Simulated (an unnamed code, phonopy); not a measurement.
# BeSe (F-43m): phonons against volume, part 4 of 4

Wanted: mode Grüneisen parameters of BeSe and a free-energy fit over volumes.

Measurements to reproduce:
- bulk modulus 92 GPa near room temperature (given in “High-Throughput Prediction of Finite-Temperature Properties using the Quasi-Harmonic Approximation”, 2016, arXiv:1603.06924)

unnamed code; DFT PBE, scalar-relativistic, plane waves, PAW.

So far. Step 13 (Phonons, V/V0 0.97): No mode is imaginary beyond numerical noise at the solved wavevectors. The highest zone-centre mode (no LO–TO term) moved by +4.4 % for a volume change of -3.0 %. Step 14 (A cell at another volume, V/V0 1.05): The run ends at a pressure of -3.33 GPa.

The database entry behind the starting cell differs from later determinations by our own check (about 1.3 % short), so it need not match the best structure at ambient conditions.

**15. Phonons, V/V0 1.05**

Phonons at this volume give one point of F(V, T); meshes stay fixed along the series.

input.yaml

```yaml
crystal:
  lattice:
    - [0.0, 2.6312820446, 2.6312820446]
    - [2.6312820446, 0.0, 2.6312820446]
    - [2.6312820446, 2.6312820446, 0.0]
  atoms:
    - { symbol: Be, position: [0.0, 0.0, 0.0] }
    - { symbol: Se, position: [0.25, 0.25, 0.25] }
kpoints:
  mp_grid: { grid: [8, 8, 8] }
hamiltonian:
  xc: pbe
scf:
  occupations: { method: fixed }
output:
  eigenvalues: true
phonons:
  method: dfpt
  dielectric: true
  rigid_motions: translations
  qmesh: [4, 4, 4]
  temperatures: { t_max: 1000, t_step: 50 }
  qpath:
    path:
      - [[0.0, 0.0, 0.0], [-0.5, -0.5, 0.0], [-0.375, -0.375, 0.25]]
      - [[-0.375, 0.0, 0.375], [0.0, 0.0, 0.0], [0.0, 0.0, 0.5], [-0.5, -0.25, 0.25], [-0.5, -0.5, 0.0]]
    npoints: 10
```

Launch:

```console
$ dft run input.yaml --threads 2 --pin off --max-ram 5120MiB --backend cpu --events-out ev --progress --plain --runs-dir out
```

Numbers of over 12 decimals in the logs are rounded to 6 here.

The log of the run:

```text
[...]
Crystal: 2 atoms, lattice volume = 36.436 Å³
Basis set: ecut = 420 eV, 725 PW (Γ), exchange–correlation on 50×50×50 points (8 copies of the dense FFT grid, shifted against one another)
Bands: 13, of which v1, the nominal top of the filled ones, is band 9 counted from 1 (8 counted from 0)
Symmetry: 24 space group operations
k-points: 95 of 512 (irreducible under 4 space group operations, time reversal used)
[...]
optical modes at Γ + LO–TO along q̂ = [0.0000, 1.0000, 0.0000]:
      ω (cm⁻¹)  modes    IR ((D/Å)²/amu)
        458.31      2            15.2729
        533.92      1             7.6365
  optical modes at Γ + LO–TO along q̂ = [0.0000, 0.0000, 1.0000]:
      ω (cm⁻¹)  modes    IR ((D/Å)²/amu)
        458.31      2            15.2729
        533.92      1             7.6365
--- Phonons (arbitrary-q DFPT): 8 irreducible q on the 4×4×4 mesh ---
[...]
interpolated dispersion: 63 rows × 6 modes
[...]
[key lines of the parts left out:]
SCF converged after 8 iterations
Free energy (F): -5563.418565 eV
Fermi energy:    6.112114 eV
```

The job ended after 2.2 min (2 threads of Arm Neoverse V2, shared host; peak memory 0.83 GiB).

LO-TO term included. The phonon branches at the labelled points (cm⁻¹):

| point | branch 1 | branch 2 | branch 3 | branch 4 | branch 5 | branch 6 |
| --- | --- | --- | --- | --- | --- | --- |
| Γ | 0 | 0 | 0 | 458 | 458 | 534 |
| halfway | 105 | 105 | 149 | 424 | 424 | 548 |
| X | 141 | 141 | 205 | 401 | 401 | 569 |
| halfway | 140 | 153 | 202 | 403 | 404 | 553 |
| U | 135 | 174 | 191 | 409 | 412 | 522 |
| jump to K | 135 | 174 | 191 | 409 | 412 | 522 |
| halfway | 90 | 121 | 154 | 441 | 445 | 511 |
| Γ | 0 | 0 | 0 | 458 | 458 | 534 |
| halfway | 77 | 77 | 147 | 445 | 445 | 528 |
| L | 102 | 102 | 206 | 440 | 440 | 523 |
| halfway | 126 | 148 | 197 | 418 | 439 | 500 |
| W | 160 | 171 | 182 | 403 | 438 | 492 |
| halfway | 151 | 152 | 198 | 402 | 412 | 538 |
| X | 141 | 141 | 205 | 401 | 401 | 569 |

The phonon branches as a text plot (rows in cm⁻¹):

```
    557 |      *********                                      ***
    533 |******         ***       ****************           *
    509 |                  *******                *****     *
    486 |                                              *****
    462 |***                      *********
    438 |   ***              *******       *****************
    415 |      *****   ******                        *****  ***
    391 |           ***                                   *******
    367 |
    344 |
    320 |
    296 |
    273 |
    249 |
    225 |
    201 |         *********                    *********    *****
    178 |       **       *******             **         ****
    154 |      *      ***    ** *           *         **********
    130 |    ** *************  ***         *        ****        *
    107 |   *  *             *** ***      *    *******
     83 |    **                 *****       ***
     59 |  **                     ***    ***
     36 | **                        **  **
     12 |**                          ****
         Γ           X  U|K            Γ         L        W     X
```

No mode is imaginary beyond numerical noise at the solved wavevectors. The highest zone-centre mode (no LO–TO term) moved by -6.8 % for a volume change of +5.0 %.

**16. How the modes move with volume**

This step: DFT PBE, scalar-relativistic, plane waves, PAW (phonopy 4.10.0).

This step gave:

```
share of modes with a negative Grüneisen parameter : 0.05
```

Mean Grüneisen, by row:

| T (K) | heat-capacity-weighted mean | root mean square |
| --- | --- | --- |
| 50 | 0.353 | 0.504 |
| 100 | 0.511 | 0.698 |
| 200 | 0.791 | 0.998 |
| 300 | 0.894 | 1.087 |
| 500 | 0.953 | 1.135 |
| 800 | 0.974 | 1.151 |

Table of mean mode Grueneisen parameter by wavenumber:

| wavenumber (cm⁻¹) | mean mode Grueneisen parameter |
| --- | --- |
| 10 | - |
| 30 | 0.364 |
| 70 | 0.392 |
| 90 | 0.273 |
| 129 | 0.232 |
| 149 | 0.339 |
| 169 | 0.6 |
| 209 | 0.993 |
| 229 | - |
| 249 | - |
| 288 | - |
| 308 | - |
| 348 | - |
| 368 | - |
| 388 | - |
| 428 | - |
| 447 | 1.82 |
| 467 | 1.65 |
| 507 | - |
| 527 | 1.12 |
| 567 | 1.03 |
| 587 | 0.997 |

Volume series, by row:

| V/V0 | V (Å³/atom) | pressure (GPa) | E - E0 (meV/atom) | gap (eV) | zero-point energy (meV/atom) | lowest on the path (cm⁻¹) | highest at Gamma without the LO-TO term (cm⁻¹) |
| --- | --- | --- | --- | --- | --- | --- | --- |
| 0.97 | 16.83 | 2.437 | 3.872 | 2.609 | 61.72 | 0 | 513 |
| 0.985 | 17.09 | 1.178 | 0.95 | 2.643 | 60.57 | 0 | 502.2 |
| 1 | 17.35 | 0.007 | 0 | 2.674 | 59.44 | 0 | 491.6 |
| 1.015 | 17.61 | -1.08 | 0.882 | 2.705 | 58.33 | 0 | 481.4 |
| 1.03 | 17.87 | -2.09 | 3.466 | 2.734 | 57.25 | 0 | 471.3 |
| 1.05 | 18.22 | -3.327 | 9.356 | 2.77 | 55.84 | 0 | 458.3 |

The optical frequency at Gamma without the LO-TO term, mode 4 by V/V0:

| V/V0 | optical frequency at Gamma without the LO-TO term, mode 4 (cm⁻¹) |
| --- | --- |
| 0.9700 | 513 |
| 0.9850 | 502 |
| 1.0000 | 492 |
| 1.0150 | 481 |
| 1.0300 | 471 |
| 1.0500 | 458 |

Grüneisen at points, by row:

| point | branch | frequency (cm⁻¹) | mode Grüneisen parameter |
| --- | --- | --- | --- |
| Γ | 4 | 491.7 | 1.41 |
| Γ | 6 | 560 | 0.98 |
| X | 1 | 140.8 | -0.15 |
| X | 3 | 216.7 | 1.1 |
| X | 4 | 441.8 | 1.89 |
| X | 6 | 596.6 | 0.98 |
| U | 1 | 135.1 | -0.05 |
| U | 2 | 176.8 | 0.34 |
| U | 3 | 200.8 | 1.07 |
| U | 4 | 449.3 | 1.85 |
| U | 5 | 450.7 | 1.8 |
| U | 6 | 550.3 | 1.09 |
| K | 1 | 135.1 | -0.05 |
| K | 2 | 176.8 | 0.34 |
| K | 3 | 200.8 | 1.07 |
| K | 4 | 449.3 | 1.85 |
| K | 5 | 450.7 | 1.8 |
| K | 6 | 550.3 | 1.09 |
| L | 1 | 100.6 | -0.23 |
| L | 3 | 216.3 | 1.02 |
| L | 4 | 476.4 | 1.59 |
| L | 6 | 552.4 | 1.12 |
| W | 1 | 162.5 | 0.3 |
| W | 2 | 173.7 | 0.27 |
| W | 3 | 192.2 | 1.11 |
| W | 4 | 443 | 1.88 |
| W | 5 | 477.8 | 1.72 |
| W | 6 | 519.2 | 1.12 |

**17. Quasi-harmonic fit by phonopy**

Numbers from this step:

| Property | Result |
| --- | --- |
| volume expansion coefficient at 300 K | 24.1 1e-6/K |
| isothermal bulk modulus at 300 K | 71.87 GPa |
| C_P at 300 K | 20.20 J/mol-atom/K |
| Grüneisen parameter at 300 K | 0.914 |

Table of energy (each curve on its own zero) by volume; values in meV/atom:

| volume (Å³/atom) | static | F at 0 K | F at 300 K | F at 900 K |
| --- | --- | --- | --- | --- |
| 16.830 | 3.87 | 6.74 | 7.77 | 13.0 |
| 17.090 | 0.95 | 2.66 | 3.31 | 6.53 |
| 17.351 | 0 | 0.58 | 0.83 | 2.01 |
| 17.611 | 0.88 | 0.36 | 0.19 | -0.69 |
| 17.871 | 3.47 | 1.86 | 1.27 | -1.7 |
| 18.218 | 9.36 | 6.34 | 5.16 | -0.64 |

Phonopy-qha, vinet fit of F(V) at each temperature; no electronic free energy. Qha vinet, by row:

| T (K) | fitted volume (Å³/atom) | alpha_V (1e-6/K) | B_T (GPa) | C_P (J/mol-atom/K) | Grueneisen |
| --- | --- | --- | --- | --- | --- |
| 100 | 17.52 | 6.44 | 73.35 | 9.282 | 0.5355 |
| 150 | 17.52 | 11.98 | 73.1 | 13.23 | 0.6989 |
| 200 | 17.54 | 17.16 | 72.74 | 16.34 | 0.8091 |
| 250 | 17.55 | 21.17 | 72.32 | 18.6 | 0.8742 |
| 300 | 17.57 | 24.1 | 71.87 | 20.2 | 0.9137 |
| 350 | 17.6 | 26.26 | 71.39 | 21.34 | 0.9392 |
| 400 | 17.62 | 27.9 | 70.9 | 22.18 | 0.9568 |
| 450 | 17.65 | 29.18 | 70.4 | 22.8 | 0.9697 |
| 500 | 17.67 | 30.21 | 69.89 | 23.29 | 0.9796 |
| 550 | 17.7 | 31.08 | 69.38 | 23.67 | 0.9875 |
| 600 | 17.73 | 31.82 | 68.85 | 23.98 | 0.9942 |
| 650 | 17.76 | 32.48 | 68.33 | 24.23 | 0.9999 |
| 700 | 17.78 | 33.07 | 67.8 | 24.45 | 1.005 |
| 750 | 17.81 | 33.62 | 67.26 | 24.64 | 1.01 |
| 800 | 17.84 | 34.13 | 66.72 | 24.81 | 1.014 |
| 850 | 17.88 | 34.62 | 66.18 | 24.96 | 1.018 |

Table of volume expansion coefficient, phonopy-qha, Vinet by temperature:

temperature (K), volume expansion coefficient, phonopy-qha, Vinet (1e-6/K) and a bar from the least value:
```
       75        4.0 
      100        6.4 ##
      125        9.1 #####
      150       12.0 ########
      175       14.7 ##########
      200       17.2 #############
      225       19.3 ###############
      250       21.2 #################
      275       22.8 ##################
      300       24.1 ####################
      325       25.3 #####################
      350       26.3 ######################
      375       27.1 ######################
      400       27.9 #######################
      425       28.6 ########################
      450       29.2 ########################
      475       29.7 #########################
      500       30.2 #########################
      525       30.7 ##########################
      550       31.1 ##########################
      575       31.5 ###########################
      600       31.8 ###########################
      625       32.2 ###########################
      650       32.5 ############################
      675       32.8 ############################
      700       33.1 ############################
      725       33.4 #############################
      750       33.6 #############################
      775       33.9 #############################
      800       34.1 #############################
      825       34.4 ##############################
      850       34.6 ##############################
      875       34.9 ##############################
```

The fit gives a volume expansion of 24.1 × 10⁻⁶/K at 300 K.

**18. Results**

```yaml
volume_expansion_coefficient_at_300_k: 24.1 1e-6/K
isothermal_bulk_modulus_at_300_k: 71.87 GPa
c_p_at_300_k: 20.20 J/mol-atom/K
grueneisen_parameter_at_300_k: 0.914
mean_mode_grueneisen_parameter_at_300_k: 0.894
```

**Reading.** Near room temperature BeSe expands by 24.1 × 10⁻⁶/K in volume by PBE, with C_P = 20.2 J/(mol K) per mole of atoms and B_T = 71.9 GPa. C_P at room temperature is 81 % of the classical 3R an atom, so the stiffest modes are still partly frozen out. A measured bulk modulus near room temperature is 92 GPa (arXiv:1603.06924); the calculated 71.9 GPa differs by -22 %. The table does not say whether its value is isothermal or adiabatic. The heat-capacity-weighted Grüneisen parameter goes from 0.353 at 50 K to 0.974 at 800 K; 5 % of the modes stiffen on expansion. Weighting γ by the density of states and each mode's heat capacity at 300 K, modes below 200 cm⁻¹ give about 26 % of the sum of γC that drives the expansion, those up to 400 cm⁻¹ 7 % and the rest 67 %. Among the labelled points γ is largest for branch 4 at X (442 cm⁻¹, 1.9) and most negative for branch 1 at L (101 cm⁻¹, -0.23). The log warns that the k-mesh is coarse for the response calculation and asks for a check on a denser one. The interpolation has no quadrupole term, so branches near the zone centre are less sure, since this crystal has sites that are not centres of inversion.

[Logs are printed without paths, hosts, clocks, repeated set-up lines and the standing remarks that a program may print on its own settings, such as how far it seeks lower states.]

[Hosts, paths, dates, database ids (printed as entryN), source tags and the programs' standing remarks are cut or masked in the printed files.]

[A step with changed settings may run another functional than the one named; its input shows which.]

[Of the runs on displaced cells, only some may be shown.]
